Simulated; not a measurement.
## ZnS (F-43m): energy less the reference against strain, fitted and tested on a withheld row

The database entry behind the starting cell differs from later determinations by our own check (about 0.1 % short), so it need not match the best structure at ambient conditions.

System: ZnS (F-43m), 1 S and 1 Zn in the cell. From the study “ZnS (F-43m) under biaxial strain in the (001) plane”.

Method: DFT PBE, scalar-relativistic, plane waves, PAW; PAW set soft_1. Settings shared by all rows: cutoff 420 eV. Only the zone centre was solved, so an instability at another wavevector cannot show here.

Stress is positive in compression; energies are extrapolated to zero smearing, and E0 is that at rest; the axis is the normal of the plane; the edges not held and the atoms are relaxed in each cell.

The table, with one value held back:

```
strain (%)  energy less the reference (meV/atom)
        -4                                 19.33
        -3                                 10.65
        -2                                     ?
        -1                                  1.14
         0                                  0.00
         1                                  1.09
         2                                  4.27
         3                                  9.42
         4                                 16.41
```

**Question.** Choose a law, fit it, and give the withheld energy less the reference (strain = -2 %).

**Law.** Counted from rest, the energy starts with the square of the strain, and a cubic term holds the first anharmonic part. In symbols, E = c2 x² + c3 x³, x in %, with energy less the reference in meV/atom.

**Fit.** Least squares on 7 rows gives c2 = 1.1163 and c3 = -0.022818.

```
strain (%)  computed     fit  computed − fit
        -4     19.33  19.321           0.009
        -3     10.65  10.663          -0.013
        -1      1.14   1.139           0.001
         1      1.09   1.093          -0.003
         2      4.27   4.283          -0.013
         3      9.42   9.431          -0.011
         4     16.41  16.400           0.010
```

The cubic term is negative, so stretching costs less than compression of the same size.

**Prediction.** At strain = -2 % the law predicts 4.648 meV/atom. The computed value is 4.64 meV/atom, 0.008 below the prediction. The row lies between fitted rows, so this is an interpolation. The miss is about equal to the rms residual of the fit, 0.009.

Wall times in the study that this comes from, which may hold more runs than are used here (PBE, ZnS, 2 atoms, cutoff 420 eV), all on 4 threads of Arm Neoverse V1, shared host:

| run | k-mesh | runs | wall time |
| --- | --- | --- | --- |
| cell relaxation | 10×10×10 | 1 | 3.9 s |
| cell relaxation | 12×12×12 | 9 | 5.2 to 13 s each |
| DFPT phonons | 12×12×12 | 9 | 35 s to 2.2 min each |

[Logs are printed without paths, hosts, clocks, repeated set-up lines and the standing remarks that a program may print on its own settings, such as how far it seeks lower states.]

[Hosts, paths, dates, database ids (printed as entryN), source tags and the programs' standing remarks are cut or masked in the printed files.]
